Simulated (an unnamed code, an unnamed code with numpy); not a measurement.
# TiO2: Seebeck coefficient, 900 K against p-type doping, fitted and tested on a withheld row

System: TiO2, 4 Ti and 8 O in the cell, space group R3m. Cell as run: a = 5.816, b = 5.816, c = 5.816 Å, angles 61.4, 61.4, 61.4°, 12 atoms. From the study “Band extrema and thermoelectric coefficients of TiO2”.

Method: DFT PBEsol, scalar-relativistic, plane waves, PAW; PAW set soft_1 (unnamed code). Settings shared by all rows: cutoff 600 eV. Semilocal functionals usually give gaps that are too small, and light masses that are too light along with them.

Boltzmann transport in rigid bands with a constant relaxation time, without phonon drag. Mean of the diagonal.

The table, with one value held back:

```
p-type doping (cm⁻³)  Seebeck coefficient, 900 K (μV/K)
            1.000e17                             1045.0
            1.000e18                              846.6
            3.000e18                              751.9
            1.000e19                              648.1
            3.000e19                                  ?
            1.000e20                              449.5
            3.000e20                              354.3
            1.000e21                              248.9
```

What Seebeck coefficient, 900 K should the row at p-type doping = 3.000e19 cm⁻³ hold? Fit a suitable law to the other rows.

**Law.** For a non-degenerate semiconductor the Seebeck coefficient moves by (k/e) ln 10 = 198 μV/K for each decade of carriers, a straight line in log10 n. Only rows with |S| over 200 μV/K (a picked bound, near the onset of degeneracy) and past any maximum of |S| are used. In symbols, S = c0 + c1 log10 n, with Seebeck coefficient, 900 K in μV/K.

**Fit.** Least squares on 7 rows: the means are 19.1363 for log10 n and 620.614 for the value; the sums about the means are Sxx = 12.325 and Sxy = -2451.31. So c1 = Sxy/Sxx = -198.888 and c0 = 620.614 − c1 × 19.1363 = 4426.6.

```
p-type doping (cm⁻³)  log10 n  computed      fit  computed − fit
            1.000e17       17    1045.0  1045.50           -0.50
            1.000e18       18     846.6   846.62           -0.02
            3.000e18   18.477     751.9   751.75            0.15
            1.000e19       19     648.1   647.73            0.37
            1.000e20       20     449.5   448.84            0.66
            3.000e20   20.477     354.3   353.97            0.33
            1.000e21       21     248.9   249.95           -1.05
```

The slope is -199 μV/K a decade, 100 % of the non-degenerate 198.

**Prediction.** At p-type doping = 3.000e19 cm⁻³, log10 n = 19.477, so the law predicts 552.86 μV/K. The computed value is 553.4 μV/K, 0.54 above the prediction (0.1 % of it). The row lies between fitted rows, so this is an interpolation. The miss is about equal to the rms residual of the fit, 0.54.

Wall times in the study that this comes from, which may hold more runs than are used here (unnamed code, PBEsol, TiO2, 12 atoms, k-mesh 6×6×6, cutoff 600 eV), all on 4 threads of Arm Neoverse V1, shared host:

| run | dense mesh | runs | wall time |
| --- | --- | --- | --- |
| SCF | – | 1 | 20 s |
| cell relaxation | – | 3 | 38 to 79 s each |
| SCF, dense-mesh levels and bands, from a saved state | 12×12×12 | 1 | 1.9 min |
| SCF and states at listed k-points, from a saved state | – | 1 | 61 s |

Each time is that of one step. Some steps read the files of earlier runs, which need not all be listed here.

[Launcher and loader lines and one remark on files are left out of these logs.]

[Logs are printed without paths, hosts, clocks, repeated set-up lines and the standing remarks that a program may print on its own settings, such as how far it seeks lower states.]

[Hosts, paths, dates, database ids (printed as entryN), source tags and the programs' standing remarks are cut or masked in the printed files.]
